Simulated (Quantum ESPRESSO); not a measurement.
## HfN (Fm-3m): from the cell to the phonon bands

The structure is cubic, space group Fm-3m (No. 225). Conventional cell: a = 4.543 Å, b = 4.543 Å, c = 4.543 Å, α = 90.00°, β = 90.00°, γ = 90.00°. Nearest to Hf lie 6 N at 2.27 Å. Nearest to N lie 6 Hf at 2.27 Å. Farther neighbours and most contacts between anions are not listed.

| Property | Result |
| --- | --- |
| method | DFT PBE, scalar-relativistic, plane waves, GBRV ultrasoft pseudopotentials |
| program | Quantum ESPRESSO 7.5 |
| settings of one run | cutoff 45 Ry, 15×15×15 k-mesh, Marzari-Vanderbilt occupations, smearing width 0.02 Ry, response threshold 1.00e-18, electron phonon on, 3×3×3 q-mesh |
| notes | The database entry behind the starting cell differs from later determinations by our own check (about 0.3 % short). These are harmonic frequencies at zero temperature: anharmonic shifts and linewidths and thermal expansion are left out. Spin-orbit coupling is left out, which can matter for the heavy elements here. In a metal the frequencies hang on the k mesh and the smearing, most of all near Kohn anomalies. The runs are without spin polarisation, although the cell has an odd electron count or an open d or f shell, so a magnetic state was not tested. |
| space group after relaxation | Fm-3m |
| volume per atom | 11.7 Å³ |
| highest optical zone-centre mode (no LO-TO term) | 485.6 cm⁻¹ |
| q mesh | 3×3×3 |
| lowest mode on the q mesh (acoustic ones at the zone centre apart) | 109.7 cm⁻¹ |
| zero-point energy per atom | 57.6 meV |
| heat capacity at 300 K | 20.1 J/(mol atoms K) |
| vibrational entropy at 300 K | 23.2 J/(mol atoms K) |
| imaginary modes on the q mesh | none |

HfN (Fm-3m) is dynamically stable on the 3×3×3 mesh; its spectrum reaches 529 cm⁻¹. At the PBE level the optical modes of HfN (Fm-3m) at the zone centre lie at 486 cm⁻¹.

Measured cost of this study's runs, whether or not they are used above (PBE, HfN, 2 atoms), on shared hosts:

| program | run | k-mesh | cutoff | q-mesh | hardware | runs | wall time |
| --- | --- | --- | --- | --- | --- | --- | --- |
| Quantum ESPRESSO's pw.x | SCF | 8×8×8 | 45 Ry | – | 4 MPI ranks of Arm Neoverse V1 | 1 | 2.7 s |
| Quantum ESPRESSO's pw.x | cell relaxation | 14×14×14 | 54 Ry | – | 4 MPI ranks of Arm Neoverse V1 | 1 | 40 s |
| Quantum ESPRESSO's pw.x | SCF | 15×15×15 | 45 Ry | – | 4 MPI ranks of Arm Neoverse V1 | 3 | 7.9 to 15 s each |
| Quantum ESPRESSO's pw.x | SCF | 30×30×30 | 45 Ry | – | 4 MPI ranks of Arm Neoverse V1 | 1 | 30 s |
| Quantum ESPRESSO's ph.x | phonons by linear response | 15×15×15 | 45 Ry | 3×3×3 | 4 MPI ranks of Arm Neoverse V1 | 1 | 27 min |
| Quantum ESPRESSO's q2r.x | real-space force constants | 15×15×15 | 45 Ry | 3×3×3 | 1 thread of Arm Neoverse V1 | 1 | 0.49 s |
| Quantum ESPRESSO's matdyn.x | phonon dispersion | 15×15×15 | 45 Ry | 3×3×3 | 1 thread of Arm Neoverse V1 | 1 | 0.47 s |
| Quantum ESPRESSO's matdyn.x | phonon density of states, Eliashberg function | 15×15×15 | 45 Ry | 3×3×3 | 1 thread of Arm Neoverse V1 | 1 | 36 s |
| Quantum ESPRESSO's dynmat.x | zone-centre modes, IR and Raman | 15×15×15 | 45 Ry | – | 1 thread of Arm Neoverse V1 | 1 | 0.47 s |

Each time is that of one step. Some steps read the files of earlier runs, which need not all be listed here.

[Hosts, paths, dates, database ids (printed as entryN), source tags and the programs' standing remarks are cut or masked in the printed files.]
